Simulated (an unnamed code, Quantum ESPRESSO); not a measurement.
# TaC (Fm-3m): electron–phonon coupling with Quantum ESPRESSO, part 5 of 5

Each step names its level of theory.

So far, highest frequency, solved or plainly interpolated (cm⁻¹): step 4 (second program, linear response: Fermi–Dirac smearing of 0.1 eV) 644; step 5 (matrix elements on the k mesh: PseudoDojo files, cutoff 1115.67 eV, Fermi–Dirac …, PBE PseudoDojo norm-conserving) 674. The relaxed cell has a = 4.476 Å (conventional setting).

### Step 7. Second program, linear response: Fermi–Dirac smearing of 0.1 eV (run 2)

Level of this step: DFT PBE, scalar-relativistic, plane waves, PseudoDojo norm-conserving pseudopotentials (Quantum ESPRESSO).

ph.x gives each mode's frequency and linewidth; λ of a mode follows from Gaussian double-delta sums over the k mesh, here at four widths.

File ph.in:

```
phonons and couplings
 &inputph
    prefix='x',
    outdir='./tmp',
    tr2_ph=1.0d-15,
    fildyn='x.dyn',
    fildvscf='dvscf',
    ldisp=.true.,
    nq1=2,
    nq2=2,
    nq3=2,
    electron_phonon='simple',
    el_ph_ngauss=0,
    el_ph_sigma=0.00734986,
    el_ph_nsigma=4,
    alpha_mix(1)=0.5,
    amass(1)=180.9479,
    amass(2)=12.011,
 /
```

Launch:

```bash
OMP_NUM_THREADS=1 mpirun -n 4 ph.x -nk 4 -in ph.in > ph.x.log
```

What it wrote:

```text
[banner, memory and clock lines left out]
Program PHONON v.7.5

     ./tmp/x.save/

     IMPORTANT: XC functional enforced from input :
     Exchange-correlation= PBE
                           (   1   4   3   4   0   0   0)
     Any further DFT definition will be discarded
     Please, verify this is what you really want

     G-vector sticks info

     Reading collected, re-writing distributed wavefunctions in ./tmp/

     Dynamical matrices for ( 2, 2, 2)  uniform grid of q-points
     (   3 q-points):
       N         xq(1)         xq(2)         xq(3)
       1   0.000000000   0.000000000   0.000000000
       2  -0.353553391  -0.353553391   0.353553391
       3  -0.707106781   0.000000000   0.000000000

     Number and degeneracy of irreps per q-point
       N         xq(1)         xq(2)         xq(3)   N irreps
       1   0.000000000   0.000000000   0.000000000       2
        3   3
       2  -0.353553391  -0.353553391   0.353553391       4
        1   2   1   2
       3  -0.707106781   0.000000000   0.000000000       4
        1   1   2   2

     Saving dvscf to file. Distribute only q points, not irreducible representations.

     Calculation of q =    0.0000000   0.0000000   0.0000000

     phonons and couplings

     bravais-lattice index     =            0
     lattice parameter (alat)  =       5.9805  a.u.
     unit-cell volume          =     151.2515 (a.u.)^3
     number of atoms/cell      =            2
     number of atomic types    =            2
     kinetic-energy cut-off    =      82.0000  Ry
     charge density cut-off    =     328.0000  Ry
     convergence threshold     =      1.0E-15
     beta                      =       0.5000
     number of iterations used =            4
     Exchange-correlation= PBE
                           (   1   4   3   4   0   0   0)

     celldm(1)=    5.98051  celldm(2)=    0.00000  celldm(3)=    0.00000
     celldm(4)=    0.00000  celldm(5)=    0.00000  celldm(6)=    0.00000

     crystal axes: (cart. coord. in units of alat)
               a(1) = (  0.0000  0.7071  0.7071 )
               a(2) = (  0.7071  0.0000  0.7071 )
               a(3) = (  0.7071  0.7071  0.0000 )

     reciprocal axes: (cart. coord. in units 2 pi/alat)
               b(1) = ( -0.7071  0.7071  0.7071 )
               b(2) = (  0.7071 -0.7071  0.7071 )
               b(3) = (  0.7071  0.7071 -0.7071 )

     Atoms inside the unit cell:

     Cartesian axes

     site n.  atom      mass           positions (alat units)
        1  Ta    180.9479   tau(    1) = (    0.00000    0.00000    0.00000  )
        2  C      12.0110   tau(    2) = (    0.70711    0.70711    0.70711  )

     Computing dynamical matrix for
                    q = (   0.0000000   0.0000000   0.0000000 )

     49 Sym.Ops. (with q -> -q+G )

     G cutoff =  297.1602  (  15089 G-vectors)     FFT grid: ( 36, 36, 36)

     number of k points=    29  Fermi-Dirac smearing, width (Ry)=  0.0073

     PseudoPot. # 1 for Ta read from file:
     ./pseudo/Ta.upf
     Pseudo is Norm-conserving + core correction, Zval = 13.0
     Using radial grid of 1450 points,  8 beta functions with:
                l(1) =   0
                l(2) =   0
                l(3) =   1
                l(4) =   1
                l(5) =   2
                l(6) =   2
                l(7) =   3
                l(8) =   3

     PseudoPot. # 2 for C  read from file:
     ./pseudo/C.upf
     Pseudo is Norm-conserving + core correction, Zval =  4.0
     Using radial grid of 1248 points,  4 beta functions with:
                l(1) =   0
                l(2) =   0
                l(3) =   1
                l(4) =   1

     Mode symmetry, O_h (m-3m)  point group:

     Atomic displacements:
     There are    2 irreducible representations

     Representation     1      3 modes -  To be done

     Representation     2      3 modes -  To be done

     Alpha used in Ewald sum =   2.8000

     Representation #   1 modes #   1   2   3

     Self-consistent Calculation

     Pert. #  1: Fermi energy shift (Ry) =     1.2925E-26     6.2693E-37
     Pert. #  2: Fermi energy shift (Ry) =    -6.4623E-26     1.2539E-37
     Pert. #  3: Fermi energy shift (Ry) =     5.3853E-27     1.2539E-37

      thresh= 1.000E-02 alpha_mix =  0.500 |ddv_scf|^2 =  2.174E-07

     Pert. #  1: Fermi energy shift (Ry) =     0.0000E+00     2.4489E-40
     Pert. #  2: Fermi energy shift (Ry) =     3.0158E-26    -2.4489E-40
     Pert. #  3: Fermi energy shift (Ry) =     1.2925E-26    -1.2245E-40

      thresh= 4.662E-05 alpha_mix =  0.500 |ddv_scf|^2 =  7.954E-09

     Pert. #  1: Fermi energy shift (Ry) =    -2.5849E-26     3.9795E-40
     Pert. #  2: Fermi energy shift (Ry) =     1.7233E-26     9.1835E-41
     Pert. #  3: Fermi energy shift (Ry) =     2.5849E-26     3.0612E-41

      thresh= 8.919E-06 alpha_mix =  0.500 |ddv_scf|^2 =  2.917E-10

     Pert. #  1: Fermi energy shift (Ry) =     4.3082E-26     0.0000E+00
     Pert. #  2: Fermi energy shift (Ry) =    -8.6165E-26     7.6530E-42
     Pert. #  3: Fermi energy shift (Ry) =    -6.0315E-26     4.5918E-41

      thresh= 1.708E-06 alpha_mix =  0.500 |ddv_scf|^2 =  1.451E-11

     Pert. #  1: Fermi energy shift (Ry) =     6.4623E-27    -1.3393E-41
     Pert. #  2: Fermi energy shift (Ry) =     8.6165E-26     3.4438E-41
     Pert. #  3: Fermi energy shift (Ry) =     1.7233E-26    -2.8699E-41

      thresh= 3.809E-07 alpha_mix =  0.500 |ddv_scf|^2 =  9.927E-14

     Pert. #  1: Fermi energy shift (Ry) =    -7.3240E-26     3.8265E-41
[...]
thresh= 3.151E-08 alpha_mix =  0.500 |ddv_scf|^2 =  2.980E-15

[...]
thresh= 5.459E-09 alpha_mix =  0.500 |ddv_scf|^2 =  3.845E-17

     End of self-consistent calculation

     Convergence has been achieved

     Representation #   2 modes #   4   5   6

     Self-consistent Calculation

[...]
thresh= 1.000E-02 alpha_mix =  0.500 |ddv_scf|^2 =  2.000E-06

[...]
thresh= 1.414E-04 alpha_mix =  0.500 |ddv_scf|^2 =  4.200E-08

[...]
thresh= 2.049E-05 alpha_mix =  0.500 |ddv_scf|^2 =  1.796E-09

[...]
thresh= 4.237E-06 alpha_mix =  0.500 |ddv_scf|^2 =  2.643E-11

[...]
Pert. #  2: Fermi energy shift (Ry) =    -1.7233E-26    -1.5306E-41
     Pert. #  3: Fermi energy shift (Ry) =    -6.4623E-27     1.3393E-41

      thresh= 5.141E-07 alpha_mix =  0.500 |ddv_scf|^2 =  1.084E-12

     Pert. #  1: Fermi energy shift (Ry) =     1.2925E-26    -1.9132E-42
     Pert. #  2: Fermi energy shift (Ry) =     6.4623E-27    -1.5306E-41
     Pert. #  3: Fermi energy shift (Ry) =    -5.3853E-27    -2.4872E-41

[...]
a(2) = (   0.707107   0.000000   0.707107 )
               a(3) = (   0.707107   0.707107   0.000000 )

     reciprocal axes: (cart. coord. in units 2 pi/alat)
               b(1) = ( -0.707107  0.707107  0.707107 )
               b(2) = (  0.707107 -0.707107  0.707107 )
               b(3) = (  0.707107  0.707107 -0.707107 )

     PseudoPot. # 1 for Ta read from file:
     ./pseudo/Ta.upf
     Pseudo is Norm-conserving + core correction, Zval = 13.0
     Using radial grid of 1450 points,  8 beta functions with:
[...]
PseudoPot. # 2 for C  read from file:
     ./pseudo/C.upf
     Pseudo is Norm-conserving + core correction, Zval =  4.0
     Using radial grid of 1248 points,  4 beta functions with:
[...]
atomic species   valence    mass     pseudopotential
     Ta               13.00   180.94790     Ta( 1.00)
     C                 4.00    12.01100     C ( 1.00)

     48 Sym. Ops., with inversion, found

   Cartesian axes

     site n.     atom                  positions (alat units)
         1        Ta     tau(   1) = (   0.0000000   0.0000000   0.0000000  )
         2        C      tau(   2) = (   0.7071068   0.7071068   0.7071068  )

     number of k points=   118  Fermi-Dirac smearing, width (Ry)=  0.0073

     Number of k-points >= 100: set verbosity='high' to print them.

     Dense  grid:    15089 G-vectors     FFT dimensions: (  36,  36,  36)

     The potential is recalculated from file :
     ./tmp/_ph0/x.q_3/x.save/charge-density

     Starting wfcs are   14 atomic +    4 random wfcs

     Band Structure Calculation
     Davidson diagonalization with overlap

     ethr =  5.88E-11,  avg # of iterations = 16.1

     End of band structure calculation

     Number of k-points >= 100: set verbosity='high' to print the bands.

     the Fermi energy is    19.6854 ev

     Writing config to output data dir ./tmp/_ph0/x.q_3/x.save/ :
     XML data file

     phonons and couplings

     bravais-lattice index     =            0
     lattice parameter (alat)  =       5.9805  a.u.
     unit-cell volume          =     151.2515 (a.u.)^3
     number of atoms/cell      =            2
     number of atomic types    =            2
     kinetic-energy cut-off    =      82.0000  Ry
     charge density cut-off    =     328.0000  Ry
     convergence threshold     =      1.0E-15
     beta                      =       0.5000
     number of iterations used =            4
     Exchange-correlation= PBE
                           (   1   4   3   4   0   0   0)

     celldm(1)=    5.98051  celldm(2)=    0.00000  celldm(3)=    0.00000
     celldm(4)=    0.00000  celldm(5)=    0.00000  celldm(6)=    0.00000

     crystal axes: (cart. coord. in units of alat)
               a(1) = (  0.0000  0.7071  0.7071 )
               a(2) = (  0.7071  0.0000  0.7071 )
               a(3) = (  0.7071  0.7071  0.0000 )

     reciprocal axes: (cart. coord. in units 2 pi/alat)
               b(1) = ( -0.7071  0.7071  0.7071 )
               b(2) = (  0.7071 -0.7071  0.7071 )
               b(3) = (  0.7071  0.7071 -0.7071 )

     Atoms inside the unit cell:

     Cartesian axes

     site n.  atom      mass           positions (alat units)
        1  Ta    180.9479   tau(    1) = (    0.00000    0.00000    0.00000  )
        2  C      12.0110   tau(    2) = (    0.70711    0.70711    0.70711  )

     Computing dynamical matrix for
                    q = (  -0.7071068   0.0000000   0.0000000 )

     17 Sym.Ops. (with q -> -q+G )

     G cutoff =  297.1602  (  15089 G-vectors)     FFT grid: ( 36, 36, 36)

     number of k points=   118  Fermi-Dirac smearing, width (Ry)=  0.0073

     PseudoPot. # 1 for Ta read from file:
     ./pseudo/Ta.upf
     Pseudo is Norm-conserving + core correction, Zval = 13.0
     Using radial grid of 1450 points,  8 beta functions with:
[...]
l(5) =   2
                l(6) =   2
                l(7) =   3
                l(8) =   3

     PseudoPot. # 2 for C  read from file:
     ./pseudo/C.upf
     Pseudo is Norm-conserving + core correction, Zval =  4.0
     Using radial grid of 1248 points,  4 beta functions with:
                l(1) =   0
                l(2) =   0
                l(3) =   1
                l(4) =   1

     Mode symmetry, D_4h(4/mmm) point group:

     Atomic displacements:
     There are    4 irreducible representations

     Representation     1      1 modes -  To be done

     Representation     2      1 modes -  To be done

     Representation     3      2 modes -  To be done

     Representation     4      2 modes -  To be done

     Alpha used in Ewald sum =   2.8000

     Representation #   1 mode #   1

     Self-consistent Calculation

[...]
End of self-consistent calculation

     Convergence has been achieved

     Representation #   2 mode #   2

     Self-consistent Calculation

[...]
End of self-consistent calculation

     Convergence has been achieved

     Representation #   3 modes #   3   4

     Self-consistent Calculation

[...]
End of self-consistent calculation

     Convergence has been achieved

     Representation #   4 modes #   5   6

     Self-consistent Calculation

      thresh= 1.000E-02 alpha_mix =  0.500 |ddv_scf|^2 =  1.136E-05

      thresh= 3.371E-04 alpha_mix =  0.500 |ddv_scf|^2 =  4.363E-08

      thresh= 2.089E-05 alpha_mix =  0.500 |ddv_scf|^2 =  6.076E-09

      thresh= 7.795E-06 alpha_mix =  0.500 |ddv_scf|^2 =  1.123E-10

      thresh= 1.060E-06 alpha_mix =  0.500 |ddv_scf|^2 =  3.106E-12

      thresh= 1.763E-07 alpha_mix =  0.500 |ddv_scf|^2 =  3.244E-14

      thresh= 1.801E-08 alpha_mix =  0.500 |ddv_scf|^2 =  5.003E-15

      thresh= 7.074E-09 alpha_mix =  0.500 |ddv_scf|^2 =  1.088E-17

     End of self-consistent calculation

     Convergence has been achieved

     Number of q in the star =    3
     List of q in the star:
          1  -0.707106781  -0.000000000   0.000000000
          2   0.000000000  -0.000000000  -0.707106781
          3  -0.000000000  -0.707106781   0.000000000

     Diagonalizing the dynamical matrix

     q = (   -0.707106781   0.000000000   0.000000000 )

 **************************************************************************
     freq (    1) =       4.393807 [THz] =     146.561616 [cm-1]
     freq (    2) =       4.393807 [THz] =     146.561616 [cm-1]
     freq (    3) =       5.092834 [THz] =     169.878640 [cm-1]
     freq (    4) =      17.314417 [THz] =     577.546778 [cm-1]
     freq (    5) =      17.314417 [THz] =     577.546778 [cm-1]
     freq (    6) =      18.384011 [THz] =     613.224583 [cm-1]
 **************************************************************************

     Mode symmetry, D_4h(4/mmm) point group:

     freq (   1-   2) =        146.6  [cm-1]   --> E_u  X_5' M_5'
     freq (   3-   3) =        169.9  [cm-1]   --> A_2u X_4' M_4'
     freq (   4-   5) =        577.5  [cm-1]   --> E_u  X_5' M_5'
     freq (   6-   6) =        613.2  [cm-1]   --> A_2u X_4' M_4'

     Gaussian Broadening:   0.007 Ry, ngauss=   0
     DOS =  6.876975 states/spin/Ry/Unit Cell at Ef= 19.785405 eV
     double delta at Ef =198.387327
[...]
Gaussian Broadening:   0.015 Ry, ngauss=   0
     DOS =  4.748821 states/spin/Ry/Unit Cell at Ef= 19.710285 eV
     double delta at Ef = 62.572383
[...]
Gaussian Broadening:   0.022 Ry, ngauss=   0
     DOS =  4.479837 states/spin/Ry/Unit Cell at Ef= 19.655389 eV
     double delta at Ef = 51.512199
[...]
lambda(    5)=  0.0324   gamma=   41.60 GHz
     lambda(    6)=  0.0234   gamma=   33.82 GHz

     Gaussian Broadening:   0.029 Ry, ngauss=   0
     DOS =  4.343538 states/spin/Ry/Unit Cell at Ef= 19.614472 eV
     double delta at Ef = 45.468089
     lambda(    1)=  0.0545   gamma=    4.36 GHz
     lambda(    2)=  0.0545   gamma=    4.36 GHz
     lambda(    3)=  0.0531   gamma=    5.71 GHz
     lambda(    4)=  0.0318   gamma=   39.56 GHz
     lambda(    5)=  0.0318   gamma=   39.56 GHz
     lambda(    6)=  0.0240   gamma=   33.70 GHz
```

Numbers from this step:

```
omega log against width : 15.48, 15.37, 15.4, 15.4 meV, at widths 0.1 to 0.4 eV
```

As ph.x prints them, no sum rule imposed; at the zone centre the sum is no linewidth. Double-delta sums:

| q1 | q2 | q3 | star | mode | omega (meV) | lambda_q, sigma 0.1 eV | lambda_q, sigma 0.2 eV | lambda_q, sigma 0.3 eV | lambda_q, sigma 0.4 eV | half width at sigma 0.2 (meV) |
| --- | --- | --- | --- | --- | --- | --- | --- | --- | --- | --- |
| 0 | 0 | 0 | 1 | 1 | 0.4535 | 0 | 0 | 0 | 0 | 0 |
| 0 | 0 | 0 | 1 | 2 | 0.4535 | 0 | 0 | 0 | 0 | 0 |
| 0 | 0 | 0 | 1 | 3 | 0.4535 | 0 | 0 | 0 | 0 | 0 |
| 0 | 0 | 0 | 1 | 4 | 67.17 | 0 | 0 | 3.00e-4 | 0.0043 | 0 |
| 0 | 0 | 0 | 1 | 5 | 67.17 | 0 | 0 | 3.00e-4 | 0.0043 | 0 |
| 0 | 0 | 0 | 1 | 6 | 67.17 | 0 | 0 | 3.00e-4 | 0.0043 | 0 |
| 0 | 0 | 0.5 | 4 | 1 | 10.49 | 1.32 | 1.132 | 0.8765 | 0.7897 | 0.1366 |
| 0 | 0 | 0.5 | 4 | 2 | 10.49 | 1.32 | 1.132 | 0.8765 | 0.7897 | 0.1366 |
| 0 | 0 | 0.5 | 4 | 3 | 18.06 | 2.038 | 1.572 | 1.169 | 1.047 | 0.5624 |
| 0 | 0 | 0.5 | 4 | 4 | 76.14 | 0.098 | 0.0756 | 0.0563 | 0.0488 | 0.4804 |
| 0 | 0 | 0.5 | 4 | 5 | 76.14 | 0.098 | 0.0756 | 0.0563 | 0.0488 | 0.4804 |
| 0 | 0 | 0.5 | 4 | 6 | 83.6 | 0.2038 | 0.1478 | 0.1059 | 0.0917 | 1.132 |
| 0 | 0.5 | 0.5 | 3 | 1 | 18.17 | 0.0395 | 0.048 | 0.0477 | 0.0545 | 0.01737 |
| 0 | 0.5 | 0.5 | 3 | 2 | 18.17 | 0.0395 | 0.048 | 0.0477 | 0.0545 | 0.01737 |
| 0 | 0.5 | 0.5 | 3 | 3 | 21.06 | 0.0046 | 0.0312 | 0.0562 | 0.0531 | 0.01518 |
| 0 | 0.5 | 0.5 | 3 | 4 | 71.61 | 0.018 | 0.0327 | 0.0324 | 0.0318 | 0.1838 |
| 0 | 0.5 | 0.5 | 3 | 5 | 71.61 | 0.018 | 0.0327 | 0.0324 | 0.0318 | 0.1838 |
| 0 | 0.5 | 0.5 | 3 | 6 | 76.03 | 0.0043 | 0.019 | 0.0234 | 0.024 | 0.1207 |

Mean over the q mesh without its centre; few wavevectors enter, so none of the widths can be taken as converged. Table of coupling constant λ, lambda by Gaussian width:

| Gaussian width (eV) | coupling constant λ, lambda |
| --- | --- |
| 0.100 | 2.96 |
| 0.200 | 2.45 |
| 0.300 | 1.90 |
| 0.400 | 1.72 |

λ runs from 2.96 at 0.1 eV to 1.72 at 0.4 eV.

### Step 8. Results

```json
{"phonon run of the rows without a label of their own": "PBE, q 2×2×2, k 8×8×8", "coupling λ by Gaussian sums at 0.2 eV, Quantum ESPRESSO, GBRV, cutoff 707 eV, q 3×3×3, k 12×12×12": "3.18", "coupling λ by Gaussian sums at 0.2 eV, the unnamed code, PseudoDojo, cutoff 1116 eV, q 2×2×2, k 8×8×8": "2.45", "coupling λ by Gaussian sums at 0.2 eV, Quantum ESPRESSO, PseudoDojo, cutoff 1116 eV, q 2×2×2, k 8×8×8": "2.45"}
```

In words: Under gradient-corrected functionals ph.x can misplace modes where the density is low; no frozen-phonon run checks these frequencies. With the same potentials, cutoff and meshes the two programs' mean λ differ by under 0.1 % over the four widths. In the last run that gave them, λ from the Gaussian sums still varies by a factor of 1.7 between widths of 0.1 and 0.4 eV; these sums hold few wavevectors and leave out the zone centre. Spin–orbit coupling, left out here, matters for Ta.

[Logs are printed without paths, hosts, clocks, repeated set-up lines and the standing remarks that a program may print on its own settings, such as how far it seeks lower states.]

[Hosts, paths, dates, database ids (printed as entryN), source tags and the programs' standing remarks are cut or masked in the printed files.]
